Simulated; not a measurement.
## GaAs (F-43m): in-plane stress against strain, fitted and tested on a withheld row

System: GaAs (F-43m), 1 Ga and 1 As in the cell. From the study “GaAs (F-43m): modes against biaxial strain in the (001) plane”.

Method: DFT PBE, scalar-relativistic, plane waves, PAW; PAW set soft_1. Settings shared by all rows: cutoff 420 eV, 12×12×12 k-mesh. At strain (%) 1 the gap on the mesh is under 0.05 eV, where mesh and smearing no longer suit, so this member is left out. Only the zone centre was solved, so an instability at another wavevector cannot show here.

Stress is positive in compression; energies are extrapolated to zero smearing, and E0 is that at rest; members with a gap under 0.05 eV are left out; the edges not held and the atoms are relaxed in each cell.

Results; the value marked ? is withheld:

| strain (%) | in-plane stress (GPa) |
| --- | --- |
| -4 | 4.927 |
| -3 | ? |
| -2 | 2.289 |
| -1 | 1.104 |
| 0 | 0.001 |
| 2 | -1.942 |
| 3 | -2.819 |
| 4 | -3.629 |

What in-plane stress should the row at strain = -3 % hold? Fit a suitable law to the other rows.

**Law.** Hooke's law makes the stress proportional to the strain at first, and higher-order elasticity bends the line, so a cubic is fitted; stress is positive in compression. In symbols, σ = c0 + c1 x + c2 x² + c3 x³, x in %, with in-plane stress in GPa.

**Fit.** Least squares on 7 rows gives c0 = 0.0084008, c1 = -1.054, c2 = 0.040108 and c3 = -9.6894e-4.

| strain (%) | computed | fit | computed − fit |
| --- | --- | --- | --- |
| -4 | 4.927 | 4.9281 | -0.0011 |
| -2 | 2.289 | 2.2846 | 0.0044 |
| -1 | 1.104 | 1.1035 | 0.0005 |
| 0 | 0.001 | 0.0084 | -0.0074 |
| 2 | -1.942 | -1.9469 | 0.0049 |
| 3 | -2.819 | -2.8188 | -0.0002 |
| 4 | -3.629 | -3.6279 | -0.0011 |

The slope at zero strain gives a biaxial modulus of −100 c1 = 105 GPa in the (001) plane.

**Prediction.** At strain = -3 % the law predicts 3.5575 GPa. The computed value is 3.562 GPa, 0.0045 above the prediction (0.1 % of it). The row lies between fitted rows, so this is an interpolation. The miss is about equal to the rms residual of the fit, 0.0038.

Measured cost of this study's runs, whether or not they are used above (PBE, GaAs, 2 atoms, k-mesh 12×12×12, cutoff 420 eV), all on 4 threads of Arm Neoverse V2, shared host:

| run | runs | wall time |
| --- | --- | --- |
| cell relaxation | 9 | 3.2 to 14 s each |
| DFPT phonons | 8 | 11 to 28 s each |

[Hosts, paths, dates, database ids (printed as entryN), source tags and the programs' standing remarks are cut or masked in the printed files.]
